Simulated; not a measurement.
# Direct or indirect: MgTe (P6_3mc)

```cif
data_structure
_symmetry_space_group_name_H-M 'P 1'
_symmetry_Int_Tables_number 1
_cell_length_a 4.5200
_cell_length_b 4.5200
_cell_length_c 7.3300
_cell_angle_alpha 90.000
_cell_angle_beta 90.000
_cell_angle_gamma 120.000
_cell_volume 129.69
loop_
_atom_site_label
_atom_site_type_symbol
_atom_site_fract_x
_atom_site_fract_y
_atom_site_fract_z
_atom_site_occupancy
Te1 Te 0.66667 0.33333 0.88500 1
Te2 Te 0.33333 0.66667 0.38500 1
Mg1 Mg 0.66667 0.33333 0.50000 1
Mg2 Mg 0.33333 0.66667 0.00000 1
```

Method: PBE, independent particles, without spin-orbit coupling, line width 0.15 eV (Gaussian). The band structure gives a fundamental gap of 2.56 eV. The spectrum of vertical transitions near the edge:

```tsv
E (eV)	Im ε, E ∥ xy	Im ε, E ∥ z
2.10	0.00	0.00
2.22	0.00	0.00
2.34	0.00	0.01
2.46	0.00	0.05
2.58	0.03	0.23
2.70	0.15	0.49
2.82	0.37	0.70
2.94	0.57	0.85
3.06	0.71	0.98
3.18	0.83	1.09
3.30	0.95	1.22
3.42	1.12	1.35
3.54	1.52	1.59
3.66	2.40	2.59
3.78	3.92	5.54
3.90	5.74	9.01
4.02	7.11	11.04
```

Is the gap direct or indirect, and about where do vertical transitions set in?

Direct: the band path has its least direct gap at the fundamental one, 2.56 eV, and the curves rise from there. Lines are broadened by 0.15 eV, which spreads the edge.

Wall times of the underlying runs (PBE, MgTe, 4 atoms, k-mesh 6×6×3, cutoff 420 eV), all on 4 threads of Arm Neoverse V2, shared host:

| run | dense mesh | wall time |
| --- | --- | --- |
| SCF and bands | – | 3.7 s |
| SCF and optical response | 9×9×5 | 62 s |

[Logs are printed without paths, hosts, clocks, repeated set-up lines and the standing remarks that a program may print on its own settings, such as how far it seeks lower states.]
